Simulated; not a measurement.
System: GdIn3Ag, space group I4mm.

```
Gd In Ag
1.0
    -2.17987    2.17987    6.05238
     2.17987   -2.17987    6.05238
     2.17987    2.17987   -6.05238
Gd In Ag
1 3 1
Direct
  0.99424 0.99424 0.00000
  0.39298 0.39298 0.00000
  0.23671 0.73671 0.50000
  0.73671 0.23671 0.50000
  0.60365 0.60365 0.00000
```

Method: LDA with U = 6 eV on Gd f; plane-wave spin-polarised DFT, collinear, default PAW files, self-consistent single point. Run with cutoff 420 eV, 12×12×12 k-mesh, Fermi-Dirac occupations, smearing width 0.1 eV, search for lower states off, initial order ferro +, supercell matrix ([1, 0, 0], [0, 1, 0], [0, 0, 1]), start orbitals atoms, starting moments 7 0 0 0 0 μB. The run is spin-polarised. Functional: LDA with U = 6 eV on Gd f. The program's own search for lower states was off in the run that this rests on. The 4f shell is half filled, so it carries no orbital moment to first order.

Predict the site moment.

By Hund's rule a half-filled 4f shell holds seven parallel spins, so Gd carries about 7 μB. The site moments add up to 7.11 μB, near the cell's 7.18 μB; the rest lies between the atoms. Symmetry leaves 4 kinds of site among the 5 atoms, and equivalent atoms carry values of equal size. Of the site moment by atom, the largest in size is 7.16 μB, on Gd1.

Site moment by atom:

| atom | site moment (μB) |
| --- | --- |
| Gd1 | 7.16 |
| In2 | -0.01 |
| In3 | -0.02 |
| In4 | -0.02 |
| Ag5 | -0.01 |

The run (SCF, LDA+U, spin-polarised, GdIn3Ag, 5 atoms, k-mesh 12×12×12, cutoff 420 eV) took 3.5 min on 2 threads of Arm Neoverse V1, shared host.

[Logs and program files are shortened in this print: banners, set-up blocks, solver, clock and traceback lines can be left out without a mark of their own.]

[Logs are printed without paths, hosts, clocks, repeated set-up lines and the standing remarks that a program may print on its own settings, such as how far it seeks lower states.]

[Hosts, paths, dates, database ids (printed as entryN), source tags and the programs' standing remarks are cut or masked in the printed files.]

[Where a cell is said to come from a database of computed structures, the database is the Materials Project.]
